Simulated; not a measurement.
**Dielectric function and optical constants of ZnS (Wurtzite-2H)**

Aim: the dielectric function of ZnS (Wurtzite-2H), and the optical constants that follow from it. The cell comes from an older database entry, whose edges can differ from later determinations, mostly by under a per cent.

Method: DFT, PBE, plane-wave PAW, default files, scalar-relativistic, independent-particle optical response without local fields.

The database entry behind the starting cell differs from later determinations by our own check (about 0.4 % short), so it need not match the best structure at ambient conditions.

## 1. The structure

The structure is hexagonal, space group P6_3mc (No. 186). Conventional cell: a = 3.811 Å, b = 3.811 Å, c = 6.234 Å, α = 90.00°, β = 90.00°, γ = 120.00°. Zn has 4 S at 2.31 to 2.40 Å nearest. Nearest to S lie 4 Zn at 2.31 to 2.40 Å. Farther neighbours and most contacts between anions are not listed.

## 2. Ground state and bands

First the ground state: is it a metal or has it a gap?

This step: DFT, PBE, plane-wave PAW, default files, scalar-relativistic, ground state.

Contents of input.yaml:

```yaml
crystal:
  lattice:
    - [3.811, 0.0, 0.0]
    - [-1.9055, 3.3004228138, 0.0]
    - [0.0, 0.0, 6.234]
  atoms:
    - { symbol: Zn, position: [0.6666666667, 0.3333333333, 0.5] }
    - { symbol: Zn, position: [0.3333333333, 0.6666666667, 0.0] }
    - { symbol: S, position: [0.6666666667, 0.3333333333, 0.885] }
    - { symbol: S, position: [0.3333333333, 0.6666666667, 0.385] }
kpoints:
  mp_grid: { grid: [7, 7, 4] }
  band_path:
    path:
      - [[0.0, 0.0, 0.0], [0.5, 0.0, 0.0], [0.33333333, 0.33333333, 0.0], [0.0, 0.0, 0.0], [0.0, 0.0, 0.5], [0.5, 0.0, 0.5], [0.33333333, 0.33333333, 0.5], [0.0, 0.0, 0.5]]
      - [[0.5, 0.0, 0.5], [0.5, 0.0, 0.0]]
      - [[0.33333333, 0.33333333, 0.0], [0.33333333, 0.33333333, 0.5]]
    npoints: 6
scf:
  occupations: { method: fermi_dirac, width: 0.05 }
  n_extra_bands: 8
hamiltonian:
  xc: pbe
  pseudopotentials: { kind: paw }
output:
  forces: true
  stress: true
  populations: true
  write_bands: true
  write_density: true
  write_potential: true
  elf: true
  volumetric_format: npy
```

Run with:

```sh
dft run input.yaml --threads 4 --pin off --max-ram 8192MiB --backend cpu --events-out ev --progress --plain --runs-dir out
```

Numbers of over 12 decimals in the logs are rounded to 6 here.

The log of the run:

```text
scf.n_extra_bands = 8 over 18 filled bands (N_el = 36.0): the run solves 26 bands
Engine: dft, x86_64-unknown-linux-gnu
Pseudopotentials: kind: paw
Pseudopotential: Zn, paw, valence charge 12, recommended cutoff 420 eV (normal), Zn.paw
Pseudopotential: S, paw, valence charge 6, recommended cutoff 420 eV (normal), S.paw
Functional definition: PBE
  parameter kappa = 0.804
  parameter beta = 0.066725
  exchange = pbe_x(kappa = kappa, mu = beta*pi^2/3)
  correlation = pbe_c(beta = beta)
Crystal: 4 atoms, lattice volume = 78.411 Å³
Basis set: ecut = 420 eV, 1521 PW (Γ), exchange–correlation on 54×54×90 points (8 copies of the dense FFT grid, shifted against one another)
Bands: 26, of which v1, the nominal top of the filled ones, is band 18 counted from 1 (17 counted from 0)
Symmetry: 12 space group operations
Space group: P63mc (ITA 186), of the structure as read, at distance tolerance 4.3e-5 Å
k-points: 24 of 196 (time reversal used)
Non-local potential: Zn, projectors of the file, l = 0: 2, l = 1: 2, l = 2: 3, l = 3: 1
Non-local potential: S, projectors of the file, l = 0: 2, l = 1: 2, l = 2: 2
PAW form: soft (Blöchl's): semilocal exchange-correlation on the pseudo side does not see the compensation charge
PAW one-centre angular grid: Zn, 590 points (default); XC on 64 Gauss nodes
PAW one-centre angular grid: S, 110 points (default); XC on 64 Gauss nodes
Initial density: superposition of atomic densities (neutral atoms: chi_scale 0, normalization atom), corrected by the library's trained network
Initial wavefunctions: pseudopotential atomic-orbital guess
Functional: x = pbe(κ = 0.804, μ = 0.219515), c = pbe(β = 0.066725)
SCF iter   1: F=—  HF=-8445.419545 eV  |F-HF|=—  |Δ(HF+E_count)|=         —  Δρ=4.69e-4  dr2=1.23e-4  ethr=1.77e-3  ⟨swp⟩=6.4  Hψ=3039  notcnv=0  defer=8
preconditioner: auto → Resta (q_TF=auto, 2.396 Å⁻¹)  ε∞=5.2  [insulator: Δε(μ)=2.243 eV  Ē_g=12.232 eV  σ=0.050 eV  W_gap=1.00  n_scr=22 (ndim 8)  ℏωp=25.2 eV  f_vac=0.040  D(μ)=0.00/eV (n_scr^D=0)  ε∞_Penn≈5.2]
SCF iter   2: F=—  HF=-8445.419692 eV  |F-HF|=—  |Δ(HF+E_count)|=   1.47e-4  Δρ=4.63e-4  dr2=1.38e-4  ethr=3.41e-7  ⟨swp⟩=2.6  Hψ=1349  notcnv=0  defer=21
SCF iter   3: F=—  HF=-8445.419734 eV  |F-HF|=—  |Δ(HF+E_count)|=   4.24e-5  Δρ=2.07e-4  dr2=3.23e-5  ethr=3.41e-7  ⟨swp⟩=2.8  Hψ=999  notcnv=0  defer=21
SCF iter   4: F=—  HF=-8445.419713 eV  |F-HF|=—  |Δ(HF+E_count)|=   2.16e-5  Δρ=8.95e-5  dr2=7.04e-6  ethr=8.97e-8  ⟨swp⟩=2.0  Hψ=991  notcnv=0  defer=21
SCF iter   5: F=—  HF=-8445.419711 eV  |F-HF|=—  |Δ(HF+E_count)|=   1.88e-6  Δρ=3.26e-5  dr2=7.58e-7  ethr=1.96e-8  ⟨swp⟩=2.0  Hψ=943  notcnv=0  defer=21
SCF iter   6: F=-8445.419711 eV  HF=-8445.419711 eV  |F-HF|=1.66e-8  |Δ(HF+E_count)|=   3.71e-7  Δρ=1.16e-5  dr2=8.38e-8  ethr=2.78e-10  ⟨swp⟩=9.9  Hψ=4485  notcnv=0
SCF 1 converged in 6 iterations: F = -8445.419711 eV  dr2 = 8.38e-8
  greatest PAW one-centre occupation: 0.984 electrons in one spin orbital (limit 2), on the Zn atom at site 1 (counted from 0), in its partial waves of l = 2
NSCF: frozen V_eff on 57 k-points
SCF converged after 6 iterations
Free energy (F): -8445.419711 eV
Harris-Foulkes:  -8445.419711 eV  (|F-HF|=1.66e-8)
Internal energy: -8445.419711 eV  (E = F + TS)
E sigma→0 (E₀):  -8445.419711 eV
Fermi energy:    7.018779 eV
--- Per-component energies (eV) ---
  E_band       = 12.314031
  E_kinetic    = 477.248320
  E_local      = -4081.379051  (includes V_loc(G=0)·N_el)
  E_nonlocal   = 1285.435442
  E_hartree    = 1707.476865
  E_xc         = -469.098615
  E_vxc        = -279.504245  (∫ρ·V_xc dr)
  E_paw        = -4856.938512  (= ΣΔE_a)
  E_vpaw       = -804.433698  (= ΣTr[D̂ρ^β])
  E_aug_tail   = -0.000743  (compensation charges beyond the density's cutoff)
  E_ewald      = -2508.163419
  E_smearing   = -0.000000  (= −TS)
  E_closure    = 0.000000  (closes the sum)
  Σ components = -8445.419711   (vs F -8445.419711, Δ=0.00e0)
--- Forces (eV/Å), atoms counted from 1 ---
  atom   1  Zn     0.00000000     0.00000000     0.31975607
  atom   2  Zn     0.00000000    -0.00000000     0.31975607
  atom   3  S     -0.00000000     0.00000000    -0.31976494
  atom   4  S      0.00000000    -0.00000000    -0.31976494
  max |Σ_I F_I| component: 1.77e-5 eV/Å
--- Stress (GPa, compression-positive) ---
        3.012245       0.000000       0.000000
        0.000000       3.012245       0.000000
       -0.000000      -0.000000       0.976012
  P = ⅓ Tr σ = 2.3335 GPa (23.335 kbar)
--- Band table (eV; the first three rows and the last of 24) ---
  k-point 0: bands = [... 14 lower, 5.0091, 5.8555, 5.8555, 5.8663, 8.1139, 8.8582, 12.1425, 12.1425, ... 4 higher]
  k-point 1: bands = [... 14 lower, 5.1244, 5.1244, 5.7219, 5.7219, 8.9907, 9.0230, 12.1082, 12.2298, ... 4 higher]
  k-point 2: bands = [... 14 lower, 5.4142, 5.4142, 5.4142, 5.4142, 9.3742, 9.3742, 12.5692, 12.5692, ... 4 higher]
  k-point 23: bands = [... 14 lower, 2.9511, 2.9511, 4.5752, 4.5752, 10.3725, 10.3725, 12.3300, 12.3300, ... 4 higher]
--- Löwdin populations: 4 sites ---
  site symbol       q [e]
     0     Zn     10.7166
     1     Zn     10.7166
     2      S      7.0875
     3      S      7.0875
  spilling = 0.010886 (of n_electrons = 36.000000)
```

It took 0.86 s on 4 threads of AMD EPYC 9R45, shared host; peak memory 0.42 GiB; 3 s of CPU time.

The column dr2 measures how far the density is from self-consistency, as an energy; F and HF (Harris–Foulkes) agree once it is small.

Numbers from this step:

```
free energy                  : -8445.4197 eV
Fermi energy                 : 7.019 eV
gap by band count            : 2.248 eV
electrons                    : 36
symmetry operations          : 12
pressure                     : 2.334 GPa
gap on the k-mesh            : 2.248 eV
volume                       : 78.41 Å³
gap on the path              : 2.248 eV
least direct gap on the path : 2.248 eV
```

There is a gap, 2.25 eV on the path, so no carriers' term is needed. The cell is left with a pressure of 2.3 GPa and forces up to 0.32 eV/Å, as it stands unrelaxed at this level.

The electronic bands at the labelled points (eV, zero at the Fermi level; v1 is the highest filled band, c1 the lowest empty one):

```tsv
point	v4	v3	v2	v1	c1	c2	c3	c4
Γ	-2.01	-1.16	-1.16	-1.15	1.09	1.84	5.12	5.12
halfway	-3.40	-2.77	-1.69	-1.66	2.79	2.89	4.79	5.37
M	-4.31	-3.40	-2.71	-2.13	2.46	3.11	4.02	5.96
halfway	-4.43	-3.80	-2.89	-2.77	3.63	3.68	4.05	5.93
K	-5.02	-3.36	-3.36	-3.36	3.31	4.76	4.76	6.73
halfway	-3.88	-3.18	-2.08	-1.83	3.27	3.80	4.53	4.85
Γ	-2.01	-1.16	-1.16	-1.15	1.09	1.84	5.12	5.12
halfway	-1.89	-1.89	-1.30	-1.30	1.97	2.00	5.09	5.21
A	-1.60	-1.60	-1.60	-1.60	2.35	2.35	5.55	5.55
halfway	-2.81	-2.81	-2.26	-2.26	3.14	3.14	4.59	4.59
L	-2.81	-2.81	-2.68	-2.68	2.46	2.46	3.98	3.98
halfway	-3.63	-3.63	-2.49	-2.49	3.07	3.07	4.63	4.63
H	-4.26	-4.26	-2.41	-2.41	3.38	3.38	5.32	5.32
halfway	-2.84	-2.84	-2.63	-2.63	3.61	3.61	4.63	4.63
A	-1.60	-1.60	-1.60	-1.60	2.35	2.35	5.55	5.55
jump to L	-2.81	-2.81	-2.68	-2.68	2.46	2.46	3.98	3.98
halfway	-3.68	-3.24	-2.45	-2.35	2.38	2.62	4.51	4.79
M	-4.31	-3.40	-2.71	-2.13	2.46	3.11	4.02	5.96
jump to K	-5.02	-3.36	-3.36	-3.36	3.31	4.76	4.76	6.73
halfway	-4.80	-3.65	-2.88	-2.88	3.91	4.08	4.08	6.26
H	-4.26	-4.26	-2.41	-2.41	3.38	3.38	5.32	5.32
```

Valence density in the ac plane at fractional y = 0.333, with atoms of Zn and S within 0.2 Å of it. It is the smooth field of the valence electrons, not physical close to the nuclei.

Ten steps, logarithmic in the rise over the least value, from '0' (0 e/Å³) to '9' (34 e/Å³), each cell a mean:
```
10001122323221
10001123212321
10000123212221
00000122322221
00000012233211
00000011222110
00000001111100
00000001121100
00000012343210
00000013687421
00000114899621
11111114788521
11111112455311
11111111122111
01111000000000
00000000000000
00000000000000
00000000000000
00000000000000
00000000000000
00000001111110
00000112222211
```
Atoms in or near the plane, at fractional coordinates: Zn at (0.67, 0.50), S at (0.67, 0.88).

Electrostatic potential energy in the ac plane at fractional y = 0.333, with atoms of Zn and S within 0.2 Å of it. With pseudopotentials it is smooth inside the atoms' cores, unlike the true potential.

Ten even steps from '_' (-33 eV) to '@' (10 eV), each cell a mean:
```
@@%%%%%%@@%%##--______::**%%
@@@@@@@@@@%%**..__::..__==%%
@@@@@@@@@@%%**..__::..__==%%
@@@@@@@@@@@@##::______..++%%
@@@@@@@@@@@@%%**--::::++%%@@
@@@@@@@@@@@@@@%%######%%@@@@
@@@@@@@@@@@@@@@@%%%%%%%%@@@@
@@@@@@@@@@@@@@%%******##%%@@
@@@@@@@@@@@@%%++--::::==##%%
@@@@@@@@@@%%**::______..++%%
@@@@@@@@@@%%++..______..==##
@@@@@@@@@@%%**::______..==%%
@@@@%%%%@@%%##==::....--**%%
@@@@%%%%@@@@%%##++==++**%%@@
@@@@@@@@@@@@@@@@%%%%%%%%@@@@
@@@@@@@@@@@@@@@@@@@@@@@@@@@@
@@@@@@@@@@@@@@@@@@@@@@@@@@@@
@@@@@@@@@@@@@@@@@@@@@@@@@@@@
@@@@@@@@@@@@@@@@@@@@@@@@@@@@
@@@@@@@@@@@@@@@@@@@@@@@@@@@@
@@@@%%%%@@@@@@@@%%%%%%%%@@@@
@@%%%%%%@@@@%%##++==++**%%@@
```
Atoms in or near the plane, at fractional coordinates: Zn at (0.67, 0.50), S at (0.67, 0.88).

## 3. Spectrum

With the density converged, the vertical transitions are summed over the zone.

This step: DFT, PBE, plane-wave PAW, default files, scalar-relativistic, independent-particle optical response without local fields.

input.yaml, the sections that differ from step 2:

```yaml
kpoints:
  mp_grid: { grid: [7, 7, 4] }
scf:
  occupations: { method: fixed }
output:
  optics:
    e_range: [0, 22]
    de: 0.05
    sigma: 0.2
    nscf_kmesh: { grid: [12, 12, 5] }
    bands: { spectra_wanted_up_to: 22 }
# crystal, hamiltonian: as in step 2
```

The log of the run:

```text
[...]
Crystal: 4 atoms, lattice volume = 78.411 Å³
Basis set: ecut = 420 eV, 1521 PW (Γ)
Bands: 22, of which v1, the nominal top of the filled ones, is band 18 counted from 1 (17 counted from 0)
Symmetry: 12 space group operations
[...]
k-points: 24 of 196 (time reversal used)
[...]
SCF iter   1: F=—  HF=-8445.419443 eV  |F-HF|=—  |Δ(HF+E_count)|=         —  Δρ=4.95e-4  dr2=1.60e-4  ethr=1.77e-3  ⟨swp⟩=5.1  Hψ=2267  notcnv=0  defer=48
[...]
SCF iter   9: F=-8445.419758 eV  HF=-8445.419758 eV  |F-HF|=1.09e-11  |Δ(HF+E_count)|=  1.36e-10  Δρ=1.11e-7  dr2=6.93e-12  ethr=1.00e-12  ⟨swp⟩=2.3  Hψ=2152  notcnv=0
SCF 1 converged in 9 iterations: F = -8445.419758 eV  dr2 = 6.93e-12
[...]
NSCF: frozen V_eff on 57 k-points
[...]
output.optics: what the bands over the 61 summed would add to eps1, eps2 and the energy-loss function is held between a lower and an upper bound (8 Lanczos steps). eps1, eps2 and their loss function (loss_summed_bands) are given on every row as the summed bands alone make them. Along an axis, on a row where the two bounds hold the loss function to about 1 % of the greater of itself and 0.5 % of |1/eps|, its cell (loss_completed) is given, with the completed eps1 and eps2 that it is formed of (a cell that is left empty reads nan in the table and null in the record). The two bounds hold it so along every axis on all 441 rows up to 22.000 eV. [rest of the remark cut]
SCF converged after 9 iterations
Free energy (F): -8445.419758 eV
[...]
Internal energy: -8445.419758 eV  (E = F + TS)
E sigma→0 (E₀):  -8445.419758 eV
Fermi energy:    5.866352 eV
[...]
--- Band table (eV; the first three rows and the last of 24) ---
  k-point 0: bands = [... 14 lower, 5.0091, 5.8555, 5.8555, 5.8664, 8.1138, 8.8582, 12.1425, 12.1425]
  k-point 1: bands = [... 14 lower, 5.1245, 5.1245, 5.7220, 5.7220, 8.9907, 9.0230, 12.1082, 12.2298]
  k-point 2: bands = [... 14 lower, 5.4142, 5.4142, 5.4142, 5.4142, 9.3741, 9.3741, 12.5692, 12.5692]
  k-point 23: bands = [... 14 lower, 2.9511, 2.9511, 4.5752, 4.5752, 10.3724, 10.3724, 12.3300, 12.3300]
```

Run time: 16 s. Hardware: 4 threads; peak memory 1 GiB.

Numbers from this step:

| Property | Result |
| --- | --- |
| electronic dielectric constant ε∞, mean over x, y and z (by symmetry where fewer were run) | 6.249 |
| absorption onset, first axis (α over 10⁴ cm⁻¹, or the direct gap if that lies higher) | 2.278 eV |
| main peak of Im epsilon, first axis | 6.927 eV |
| centre of weight of the strongest loss peak in the window | 18.06 eV |
| photocurrent from vertical transitions in a film 500 nm thick on a perfect mirror (two passes), AM1.5G, no front reflection, all carriers collected | 8.907 mA/cm² |
| least direct gap on the mesh | 2.247 eV |
| bands summed | 61 |
| spectra valid up to | 32.27 eV |
| program's estimate of the k-sum error in Im epsilon | 0.09 % |
| electrons in the f-sum | 18.01 |

The Im ε has structure finer than the step of the table below, so its rows give means over 1 eV, whole bins alone (the curve runs from 0 to 22 eV). Peaks (eV: height): E ∥ x or y 5.8: 11.4, 7.0: 11.8; E ∥ z 5.3: 11.7, 6.8: 12.4.

Table of Im ε by photon energy; means over each step:

```tsv
photon energy (eV)	E ∥ x or y	E ∥ z
1	0	0
2	0.119	0.146
3	0.965	1.17
4	2.92	2.41
5	8.14	10.4
6	9.97	8.38
7	10.2	10.0
8	6.45	6.03
9	4.16	3.94
10	3.22	3.23
11	2.03	2.08
12	1.41	1.42
13	1.05	1.04
14	0.775	0.868
15	0.643	0.718
16	0.473	0.493
17	0.449	0.423
18	0.394	0.353
19	0.409	0.433
20	0.324	0.359
21	0.261	0.275
```

Re ε against photon energy:

```tsv
photon energy (eV)	E ∥ x or y	E ∥ z
0	6.23	6.28
1	6.41	6.46
2	7.14	7.25
3	8.08	8.15
4	10.2	10.1
5	10.6	8.94
6	2.60	1.64
7	-0.134	-1.59
8	-1.82	-0.917
9	-2.83	-2.66
10	-1.52	-1.15
11	-2.00	-1.89
12	-1.25	-1.26
13	-0.807	-0.694
14	-0.570	-0.553
15	-0.396	-0.348
16	-0.151	-0.205
17	0.0263	0.00789
18	0.154	0.185
19	0.252	0.298
20	0.228	0.219
21	0.344	0.340
22	0.425	0.431
```

Values under 1 per cm are given as 1. The absorption coefficient by photon energy:

```tsv
photon energy (eV)	E ∥ x or y (1/cm)	E ∥ z (1/cm)
0.00	1	1
1.00	1	1
2.00	365	500
3.00	52308	62832
4.00	2.0e5	1.3e5
5.00	5.8e5	8.3e5
6.00	1.2e6	1.0e6
7.00	1.7e6	1.8e6
8.00	1.7e6	1.5e6
9.00	1.8e6	1.7e6
10.00	1.6e6	1.6e6
11.00	1.7e6	1.7e6
12.00	1.5e6	1.5e6
13.00	1.4e6	1.3e6
14.00	1.2e6	1.3e6
15.00	1.2e6	1.2e6
16.00	9.1e5	9.7e5
17.00	8.0e5	8.1e5
18.00	6.7e5	5.9e5
19.00	6.5e5	6.6e5
20.00	5.7e5	6.3e5
21.00	4.4e5	4.7e5
22.00	4.2e5	4.1e5
```

Table of reflectivity at normal incidence by photon energy; read off at these points:

```tsv
photon energy (eV)	E ∥ x or y (%)	E ∥ z (%)
0.00	18.3	18.4
0.50	18.4	18.6
1.00	18.8	18.9
1.50	19.5	19.7
2.00	20.7	21.0
2.50	22.4	22.8
3.00	23.2	23.5
3.50	25.1	24.9
4.00	28.8	27.7
4.50	30.7	35.0
5.00	34.6	38.3
5.50	38.0	39.6
5.90	39.5	36.1
6.00	39.0	32.0
6.50	35.3	35.5
7.00	44.9	47.1
7.15	46.2	47.6
7.50	45.4	43.7
8.00	42.0	37.7
8.50	44.2	44.1
8.90	49.9	48.4
9.00	49.4	48.3
9.50	41.1	38.6
10.00	38.5	35.0
10.50	45.6	44.1
11.00	50.4	48.6
11.50	45.4	43.3
12.00	43.4	43.2
12.50	45.2	44.5
13.00	38.7	36.0
13.50	42.7	36.6
13.60	43.1	36.2
14.00	38.5	34.6
14.50	34.6	33.5
15.00	34.8	30.4
15.50	34.1	33.6
16.00	29.0	31.8
16.50	22.5	25.1
17.00	19.5	20.6
17.50	18.1	18.4
18.00	14.0	12.9
18.50	11.8	9.07
19.00	10.0	8.65
19.50	11.7	10.3
20.00	11.2	11.4
20.50	8.35	8.35
21.00	6.95	7.10
21.50	5.68	5.86
22.00	4.87	4.73
```

Table of refractive index n and extinction k by photon energy:

```tsv
photon energy (eV)	n, E ∥ x or y	k, E ∥ x or y	n, E ∥ z	k, E ∥ z
0	2.50	0	2.51	0
2	2.67	0.00180	2.69	0.00247
4	3.23	0.499	3.19	0.323
6	2.59	2.02	2.09	1.66
8	1.52	2.04	1.62	1.88
10	1.03	1.61	1.11	1.54
12	0.575	1.26	0.583	1.26
14	0.431	0.870	0.498	0.895
16	0.409	0.564	0.390	0.598
18	0.537	0.367	0.537	0.322
20	0.553	0.280	0.562	0.312
22	0.679	0.190	0.682	0.185
```

Optical constants at common wavelengths, from n + ik = √ε:

```tsv
wavelength (nm)	n xy	k xy	R (%) xy	1/α xy	n z	k z	R (%) z	1/α z
1550	2.52	0.000	18.6	over 1 mm	2.53	0.000	18.8	over 1 mm
800	2.59	0.000	19.6	over 1 mm	2.60	0.000	19.8	over 1 mm
633	2.66	0.001	20.6	54 µm	2.68	0.001	20.9	39 µm
450	2.81	0.148	22.7	241 nm	2.84	0.176	23.1	203 nm
405	2.86	0.177	23.4	182 nm	2.87	0.213	23.6	151 nm
365	2.95	0.202	24.6	144 nm	2.94	0.247	24.5	118 nm
193	2.59	1.691	34.2	9.1 nm	2.82	1.479	32.8	10 nm
```

Rows near the edge hang on the gap, which this functional as a rule makes too small, and phonon-assisted absorption is left out.

A film 1 µm thick would pass 31 % of daylight and look orange in transmission (x = 0.541, y = 0.438). A larger true gap would move the edge to shorter wavelengths and change the colour.

The f-sum over the summed bands holds 18.0 of the cell's 36 electrons outside the frozen cores, 4 of which lie in bands more than 12 eV below the Fermi level, whose transitions come at higher energies. Up to 22 eV the strength has a mean oscillator energy of 7.3 eV, close to the main peak.

(Continued in part 2 of 2.)

[Logs are printed without paths, hosts, clocks, repeated set-up lines and the standing remarks that a program may print on its own settings, such as how far it seeks lower states.]

[Hosts, paths, dates, database ids (printed as entryN), source tags and the programs' standing remarks are cut or masked in the printed files.]
